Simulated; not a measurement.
# Tc of SnSb (R-3m) from its phonons

Aim: the phonon-mediated transition temperature of SnSb (R-3m) at ambient pressure, over a range of μ*. The cell shown first is the database's, unrelaxed.

Main program and level: unnamed code; DFT PBEsol, scalar-relativistic, plane waves, PAW, in the first sound run; inputs show where later runs differ.

The database entry behind the starting cell is an old determination (1935), so it need not match the best structure at ambient conditions.

In doubt: the program doubts the meshes or the phonons of the coupling sums, which bears on λ, Tc and transport values.

## 1. The structure

The structure is trigonal, space group R-3m (No. 166). The conventional cell has a = 4.307 Å, b = 4.307 Å, c = 10.721 Å, α = 90.00°, β = 90.00°, γ = 120.00°. Nearest to Sn lie 6 Sb at 3.06 Å. Nearest to Sb lie 6 Sn at 3.06 Å. Farther neighbours are not listed.

## 2. Resistivity: the database cell, unrelaxed

The run that gives the couplings also evaluates McMillan's and Allen and Dynes's formulas and, where asked, the Eliashberg equations, over a range of μ*.

input.yaml

```yaml
crystal:
  lattice:
    - [2.1534146819, 1.2432745463, 3.5737473948]
    - [-2.1534146819, 1.2432745463, 3.5737473948]
    - [0.0, -2.4865490925, 3.5737473948]
  atoms:
    - { symbol: Sn, position: [0.0, 0.0, 0.0] }
    - { symbol: Sb, position: [0.5, 0.5, 0.5] }
kpoints:
  mp_grid: { grid: [6, 6, 6] }
hamiltonian:
  xc: pbesol
scf:
  occupations: { method: methfessel_paxton, width: 0.2 }
output:
  eigenvalues: true
phonons:
  method: dfpt
  qmesh: [3, 3, 3]
  temperatures: { t_max: 1000, t_step: 50 }
  qpath:
    path:
      - [[0.0, 0.0, 0.0], [0.5, 0.5, 0.5], [0.7526479, 0.2473521, 0.5]]
      - [[0.5, -0.2473521, 0.2473521], [0.5, 0.0, 0.0], [0.0, 0.0, 0.0], [0.37367605, -0.37367605, 0.0]]
      - [[0.62632395, 0.0, 0.37367605], [0.5, 0.0, 0.5], [0.0, 0.0, 0.0]]
    npoints: 10
  electrical_resistivity:
    mesh: [12, 12, 12]
    temperatures: [20.0, 50.0, 80.0, 100.0, 150.0, 200.0, 273.0, 300.0, 400.0, 500.0, 600.0, 800.0]
  superconductivity: { mesh: [12, 12, 12], eliashberg_equations: false }
```

Started as:

```sh
$ dft run input.yaml --threads 4 --pin off --max-ram 10240MiB --backend cpu --events-out ev --progress --plain --runs-dir out
```

Numbers of over 12 decimals in the logs are rounded to 6 here.

The log of the run:

```text
Engine: dft, aarch64-unknown-linux-gnu
Pseudopotentials: kind: paw
Pseudopotential: Sn, paw, valence charge 14, recommended cutoff 420 eV (normal), Sn.paw
Pseudopotential: Sb, paw, valence charge 15, recommended cutoff 420 eV (normal), Sb.paw
Functional definition: PBEsol
  exchange = pbesol_x
  correlation = pbesol_c
Crystal: 2 atoms, lattice volume = 57.408 Å³
Basis set: ecut = 420 eV, 1115 PW (Γ), exchange–correlation on 60×60×60 points (8 copies of the dense FFT grid, shifted against one another)
Bands: 19, of which v1, the nominal top of the filled ones, is band 15 counted from 1 (14 counted from 0)
Symmetry: 12 space group operations
k-points: 32 of 216
Non-local potential: Sn, projectors of the file, l = 0: 2, l = 1: 2, l = 2: 2, l = 3: 2
Non-local potential: Sb, projectors of the file, l = 0: 2, l = 1: 2, l = 2: 2, l = 3: 2
PAW form: soft (Blöchl's): semilocal exchange-correlation on the pseudo side does not see the compensation charge
PAW frozen core: Sn, regenerated for the run's functional, and the local potential with it (the file was generated under x = pbe(κ = 0.804, μ = 0.219515), c = pbe(β = 0.066725))
PAW frozen core: Sb, regenerated for the run's functional, and the local potential with it (the file was generated under x = pbe(κ = 0.804, μ = 0.219515), c = pbe(β = 0.066725))
PAW one-centre angular grid: Sn, 590 points (default); XC on 64 Gauss nodes
PAW one-centre angular grid: Sb, 590 points (default); XC on 64 Gauss nodes
Initial density: superposition of atomic densities (neutral atoms: chi_scale 0, normalization atom), corrected by the library's trained network
Initial wavefunctions: pseudopotential atomic-orbital guess
Functional: x = pbesol(κ = 0.804, μ = 0.123457), c = pbesol(β = 0.046)
SCF iter   1: F=—  HF=-12357.911426 eV  |F-HF|=—  |Δ(HF+E_count)|=         —  Δρ=2.66e-3  dr2=4.23e-3  ethr=1.77e-3  ⟨swp⟩=6.0  Hψ=2996  notcnv=0
preconditioner: auto → Kerker (q_TF=auto, 2.435 Å⁻¹)  [metal: Δε(μ)=0.063 eV  Ē_g=17.536 eV  σ=0.200 eV  W_gap=0.26  n_scr=14 (ndim 8)  ℏωp=21.4 eV  f_vac=0.000  D(μ)=1.00/eV (n_scr^D=2)]
SCF iter   2: F=—  HF=-12357.908325 eV  |F-HF|=—  |Δ(HF+E_count)|=   3.10e-3  S|Δr|=    0.00e0  Δρ=1.61e-3  dr2=1.84e-3  ethr=1.46e-5  ⟨swp⟩=2.5  Hψ=1173  notcnv=0
SCF iter   3: F=—  HF=-12357.907750 eV  |F-HF|=—  |Δ(HF+E_count)|=   5.75e-4  S|Δr|=    0.00e0  Δρ=5.33e-4  dr2=9.84e-5  ethr=6.35e-6  ⟨swp⟩=2.0  Hψ=1067  notcnv=0
SCF iter   4: F=—  HF=-12357.907688 eV  |F-HF|=—  |Δ(HF+E_count)|=   6.18e-5  S|Δr|=    0.00e0  Δρ=1.90e-4  dr2=3.99e-5  ethr=3.39e-7  ⟨swp⟩=2.0  Hψ=1067  notcnv=0
SCF iter   5: F=—  HF=-12357.907683 eV  |F-HF|=—  |Δ(HF+E_count)|=   4.62e-6  S|Δr|=    0.00e0  Δρ=1.03e-4  dr2=1.01e-5  ethr=1.38e-7  ⟨swp⟩=1.0  Hψ=604  notcnv=0
SCF iter   6: F=—  HF=-12357.907683 eV  |F-HF|=—  |Δ(HF+E_count)|=   5.39e-7  S|Δr|=    0.00e0  Δρ=2.45e-5  dr2=5.45e-7  ethr=3.48e-8  ⟨swp⟩=2.0  Hψ=757  notcnv=0
SCF iter   7: F=—  HF=-12357.907681 eV  |F-HF|=—  |Δ(HF+E_count)|=   1.36e-6  S|Δr|=    0.00e0  Δρ=3.30e-6  dr2=9.92e-9  ethr=1.88e-9  ⟨swp⟩=2.9  Hψ=1070  notcnv=0
SCF iter   8: F=—  HF=-12357.907681 eV  |F-HF|=—  |Δ(HF+E_count)|=   1.48e-9  S|Δr|=    0.00e0  Δρ=4.72e-7  dr2=8.70e-11  ethr=3.42e-11  ⟨swp⟩=2.0  Hψ=1056  notcnv=0
SCF iter   9: F=-12357.907681 eV  HF=-12357.907681 eV  |F-HF|=3.64e-12  |Δ(HF+E_count)|=  9.46e-11  S|Δr|=    0.00e0  Δρ=9.69e-8  dr2=3.31e-12  ethr=1.00e-12  ⟨swp⟩=6.6  Hψ=2730  notcnv=0
SCF 1 converged in 9 iterations: F = -12357.907681 eV  dr2 = 3.31e-12
  greatest PAW one-centre occupation: 0.996 electrons in one spin orbital (limit 2), on the Sb atom at site 1 (counted from 0), in its partial waves of l = 2
phonons: the bands overlap, so this run is a metal and interpolates without the dipole-dipole term. If the crystal is really an insulator or semiconductor, its LO-TO splitting is missing
NSCF: frozen V_eff on 32 k-points
WARN: eigensolver did not converge in 2 slots of this pass, the one above among them; of largest residual over every band (k=3): 1 band(s) unlocked (lowest unlocked band 18, counted from 0; max residual 1.66e-5 eV among the unlocked bands, 1.66e-5 eV over every band); of lowest unlocked band (k=3): band 18
NSCF: frozen V_eff on 68 k-points
DFPT response loops at q = (0, 0, 0) (fractional): preconditioner auto → Kerker (q_TF=auto, 2.435 Å⁻¹) (partly filled bands, converged f_vac=0.000); β = 1.00, the filter's whole step (`scf.mixing.beta` (0.50) is not read by the response loops under this deck's `scf.mixing.preconditioner`; to damp them name `kerker` or `kerker_dos`, under which they read `scf.mixing.beta`, and type it under 1.00, their step now; both keys bind the ground state too); Broyden in place of MSR1
NSCF: frozen V_eff on 252 k-points
DFPT response loops at q = (0, 0, 0.333333) (fractional): mixed as the last ones told, above
NSCF: frozen V_eff on 432 k-points
DFPT response loops at q = (0, 0.333333, 0.333333) (fractional): mixed as the last ones told, above
NSCF: frozen V_eff on 432 k-points
DFPT response loops at q = (0, 0.333333, -0.333333) (fractional): mixed as the last ones told, above
NSCF: frozen V_eff on 252 k-points
DFPT response loops at q = (0.333333, 0.333333, 0.333333) (fractional): mixed as the last ones told, above
NSCF: frozen V_eff on 252 k-points
DFPT response loops at q = (0.333333, 0.333333, -0.333333) (fractional): mixed as the last ones told, above
SCF iter   1: F=—  HF=-12357.911426 eV  |F-HF|=—  |Δ(HF+E_count)|=         —  Δρ=2.66e-3  dr2=4.23e-3  ethr=1.77e-3  ⟨swp⟩=6.0  Hψ=2996  notcnv=0
SCF iter   2: F=—  HF=-12357.908325 eV  |F-HF|=—  |Δ(HF+E_count)|=   3.10e-3  S|Δr|=    0.00e0  Δρ=1.61e-3  dr2=1.84e-3  ethr=1.46e-5  ⟨swp⟩=2.5  Hψ=1173  notcnv=0
SCF iter   3: F=—  HF=-12357.907750 eV  |F-HF|=—  |Δ(HF+E_count)|=   5.75e-4  S|Δr|=    0.00e0  Δρ=5.33e-4  dr2=9.84e-5  ethr=6.35e-6  ⟨swp⟩=2.0  Hψ=1067  notcnv=0
SCF iter   4: F=—  HF=-12357.907688 eV  |F-HF|=—  |Δ(HF+E_count)|=   6.18e-5  S|Δr|=    0.00e0  Δρ=1.90e-4  dr2=3.99e-5  ethr=3.39e-7  ⟨swp⟩=2.0  Hψ=1067  notcnv=0
SCF iter   5: F=—  HF=-12357.907683 eV  |F-HF|=—  |Δ(HF+E_count)|=   4.62e-6  S|Δr|=    0.00e0  Δρ=1.03e-4  dr2=1.01e-5  ethr=1.38e-7  ⟨swp⟩=1.0  Hψ=604  notcnv=0
SCF iter   6: F=—  HF=-12357.907683 eV  |F-HF|=—  |Δ(HF+E_count)|=   5.39e-7  S|Δr|=    0.00e0  Δρ=2.45e-5  dr2=5.45e-7  ethr=3.48e-8  ⟨swp⟩=2.0  Hψ=757  notcnv=0
SCF iter   7: F=—  HF=-12357.907681 eV  |F-HF|=—  |Δ(HF+E_count)|=   1.36e-6  S|Δr|=    0.00e0  Δρ=3.30e-6  dr2=9.92e-9  ethr=1.88e-9  ⟨swp⟩=2.9  Hψ=1070  notcnv=0
[...]
300.00      1.2266e1              no      1.2388e1      1.2388e1      1.2023e1        1.2477e1          1.1605e1
    400.00      1.6360e1              no      1.6522e1      1.6522e1      1.6036e1        1.6648e1          1.5468e1
    500.00      2.0382e1              no      2.0584e1      2.0584e1      1.9980e1        2.0747e1          1.9263e1
    600.00      2.4349e1              no      2.4588e1      2.4588e1      2.3872e1        2.4794e1          2.3003e1
    800.00      3.2187e1              no      3.2495e1      3.2495e1      3.1573e1        3.2790e1          3.0392e1
  mean free path at 20 K (of a tensor a third of its trace): 1751 nm by what each carries, 1296 by the Fermi surface alone
  Hall coefficient in a weak field at 20 K (a third of the trace): -8.644e-11 m³/C (as a tensor it moves by 28.8 % between the two finest meshes); by each state's relaxation time: -8.631e-11 m³/C; by a constant relaxation time: -1.389e-10 m³/C
  mean free path at 50 K (of a tensor a third of its trace): 102 nm by what each carries, 83.5 by the Fermi surface alone
  Hall coefficient in a weak field at 50 K (a third of the trace): -1.047e-10 m³/C (as a tensor it moves by 11.5 % between the two finest meshes); by each state's relaxation time: -1.020e-10 m³/C; by a constant relaxation time: -1.394e-10 m³/C
  mean free path at 80 K (of a tensor a third of its trace): 40.3 nm by what each carries, 35.4 by the Fermi surface alone
  Hall coefficient in a weak field at 80 K (a third of the trace): -1.073e-10 m³/C (as a tensor it moves by 9.3 % between the two finest meshes); by each state's relaxation time: -1.038e-10 m³/C; by a constant relaxation time: -1.395e-10 m³/C
  mean free path at 100 K (of a tensor a third of its trace): 29.0 nm by what each carries, 25.9 by the Fermi surface alone
  Hall coefficient in a weak field at 100 K (a third of the trace): -1.078e-10 m³/C (as a tensor it moves by 8.5 % between the two finest meshes); by each state's relaxation time: -1.041e-10 m³/C; by a constant relaxation time: -1.394e-10 m³/C
  mean free path at 150 K (of a tensor a third of its trace): 17.5 nm by what each carries, 15.9 by the Fermi surface alone
  Hall coefficient in a weak field at 150 K (a third of the trace): -1.086e-10 m³/C (as a tensor it moves by 6.5 % between the two finest meshes); by each state's relaxation time: -1.048e-10 m³/C; by a constant relaxation time: -1.393e-10 m³/C
  mean free path at 200 K (of a tensor a third of its trace): 12.8 nm by what each carries, 11.6 by the Fermi surface alone
  Hall coefficient in a weak field at 200 K (a third of the trace): -1.091e-10 m³/C (as a tensor it moves by 6.5 % between the two finest meshes); by each state's relaxation time: -1.053e-10 m³/C; by a constant relaxation time: -1.390e-10 m³/C
  mean free path at 273 K (of a tensor a third of its trace): 9.24 nm by what each carries, 8.37 by the Fermi surface alone
  Hall coefficient in a weak field at 273 K (a third of the trace): -1.098e-10 m³/C (as a tensor it moves by 4.1 % between the two finest meshes); by each state's relaxation time: -1.060e-10 m³/C; by a constant relaxation time: -1.385e-10 m³/C
  mean free path at 300 K (of a tensor a third of its trace): 8.39 nm by what each carries, 7.61 by the Fermi surface alone
  Hall coefficient in a weak field at 300 K (a third of the trace): -1.100e-10 m³/C (as a tensor it moves by 4.9 % between the two finest meshes); by each state's relaxation time: -1.062e-10 m³/C; by a constant relaxation time: -1.383e-10 m³/C
  mean free path at 400 K (of a tensor a third of its trace): 6.29 nm by what each carries, 5.70 by the Fermi surface alone
  Hall coefficient in a weak field at 400 K (a third of the trace): -1.105e-10 m³/C (as a tensor it moves by 4.8 % between the two finest meshes); by each state's relaxation time: -1.068e-10 m³/C; by a constant relaxation time: -1.374e-10 m³/C
  mean free path at 500 K (of a tensor a third of its trace): 5.04 nm by what each carries, 4.58 by the Fermi surface alone
  Hall coefficient in a weak field at 500 K (a third of the trace): -1.108e-10 m³/C (as a tensor it moves by 4.3 % between the two finest meshes); by each state's relaxation time: -1.071e-10 m³/C; by a constant relaxation time: -1.362e-10 m³/C
  mean free path at 600 K (of a tensor a third of its trace): 4.22 nm by what each carries, 3.83 by the Fermi surface alone
  Hall coefficient in a weak field at 600 K (a third of the trace): -1.109e-10 m³/C (as a tensor it moves by 3.3 % between the two finest meshes); by each state's relaxation time: -1.073e-10 m³/C; by a constant relaxation time: -1.349e-10 m³/C
  mean free path at 800 K (of a tensor a third of its trace): 3.18 nm by what each carries, 2.90 by the Fermi surface alone
  Hall coefficient in a weak field at 800 K (a third of the trace): -1.107e-10 m³/C (as a tensor it moves by 4.8 % between the two finest meshes); by each state's relaxation time: -1.072e-10 m³/C; by a constant relaxation time: -1.321e-10 m³/C
  the resistivity times a path that all electrons share, by the Fermi surface of the deck's mesh alone (a third of the trace): 9.331e-16 Ω·m²
  not converged in the mesh (λ; λ_tr; the resistivity at 20 K by 32.35 %; the resistivity at 50 K by 52.30 %; the resistivity at 80 K by 53.99 %; the resistivity at 100 K by 56.25 %; the resistivity at 150 K by 57.71 %; the resistivity at 200 K by 57.97 %; the resistivity at 273 K by 59.53 %; the resistivity at 300 K by 59.55 %; the resistivity at 400 K by 60.68 %; the resistivity at 500 K by 62.24 %; the resistivity [...]
  vibrations of 27 cells: unjudged by the run; compare a larger repeat
  the changes of the potential over all sites missed a rigid shift's by 0.00 % (the site terms' by 0.05 %)
  at the force constants' own smearing the fine mesh and the k-points of their solves give squared frequencies that differ by 31.8 % of the larger at the most, at (0, 0, 0)
--- Superconductivity: potentials and phonons of a 3×3×3 supercell ---
  pairing by harmonic phonons, in the closed forms alone; spin fluctuations are left out, and so is spin–orbit coupling
           mesh         λ    ħω_log (meV)  μ* declared at (meV)
       12×12×12    0.7254           9.866               11.009
          6×6×6    0.7010           9.949               11.078
          3×3×3    0.7253           8.995               10.831
  λ by the species' shares of the modes' patterns: Sn 0.3552, Sb 0.3702
  transition temperature on the deck's mesh (K), isotropic and anisotropic, restricted to the Fermi surface (FSR) and over the full bandwidth (FBW), and the last with the density of states resolved in a narrower window:
        μ*   McMillan   Allen–Dynes      iso. FSR      iso. FBW    aniso. FSR    aniso. FBW  narrow window
      0.08      5.022         5.228             -             -             -             -              -
      0.10      4.335         4.497             -             -             -             -              -
      0.12      3.684         3.811             -             -             -             -              -
      0.13      3.375         3.485             -             -             -             -              -
      0.14      3.076         3.173             -             -             -             -              -
      0.16      2.514         2.587             -             -             -             -              -
      0.20      1.549         1.588             -             -             -             -              -
  not judged without the Eliashberg equations: between neighbouring meshes, the two finest first, λ moves by 3.36 % and 3.46 %
  vibrations of 27 cells: unjudged by the run; compare a larger repeat
  the changes of the potential over all sites missed a rigid shift's by 0.00 % (the site terms' by 0.05 %)
  at the force constants' own smearing the fine mesh and the k-points of their solves give squared frequencies that differ by 31.8 % of the larger at the most, at (0, 0, 0)
[key lines of the parts left out:]
SCF converged after 9 iterations
Free energy (F): -12357.907681 eV
Fermi energy:    9.820991 eV
```

Run time: 8.1 min. Hardware: 4 threads of Arm Neoverse V1, shared host; peak memory 3.5 GiB; 32 min of CPU time.

Numbers from this step:

| Item | Value |
| --- | --- |
| volume per atom | 28.70 Å³ |
| metallic on mesh | yes |
| gap on the k-mesh | 0 eV |
| zero point energy | 0.03164 eV/cell |
| share of imaginary modes in the plain interpolation between solved wavevectors | 0.0045 |
| highest frequency, solved or plainly interpolated | 123.9 cm⁻¹ |
| resistivity at 300 K | 12.27 μΩ cm, mean of the axes |
| coupling constant λ | 0.7254 |
| density of states at the Fermi level | 0.523 states/eV a spin and cell |
| log mean phonon energy ħω_log | 9.866 meV |
| transport coupling constant λ_tr | 0.7659, 0.7659, 0.7635 (xx, yy, zz) |
| Drude plasma energy | 8.444, 8.444, 8.566 eV (xx, yy, zz) |
| resistivity times mean free path | 9.448, 9.448, 9.096 × 10⁻¹⁶ Ω m² (xx, yy, zz) |
| second-moment phonon energy ħω₂ | 11.01 meV |
| coupling λ by branch | 0.0869, 0.0994, 0.123, 0.173, 0.139, 0.104 (branches by rank of frequency) |

Transition temperatures:

| μ* | McMillan Tc (K) | Allen–Dynes Tc (K) |
| --- | --- | --- |
| 0.08 | 5.02 | 5.23 |
| 0.1 | 4.33 | 4.5 |
| 0.12 | 3.68 | 3.81 |
| 0.13 | 3.37 | 3.49 |
| 0.14 | 3.08 | 3.17 |
| 0.16 | 2.51 | 2.59 |
| 0.2 | 1.55 | 1.59 |

(Continued in part 2 of 2.)

[Logs are printed without paths, hosts, clocks, repeated set-up lines and the standing remarks that a program may print on its own settings, such as how far it seeks lower states.]

[Hosts, paths, dates, database ids (printed as entryN), source tags and the programs' standing remarks are cut or masked in the printed files.]
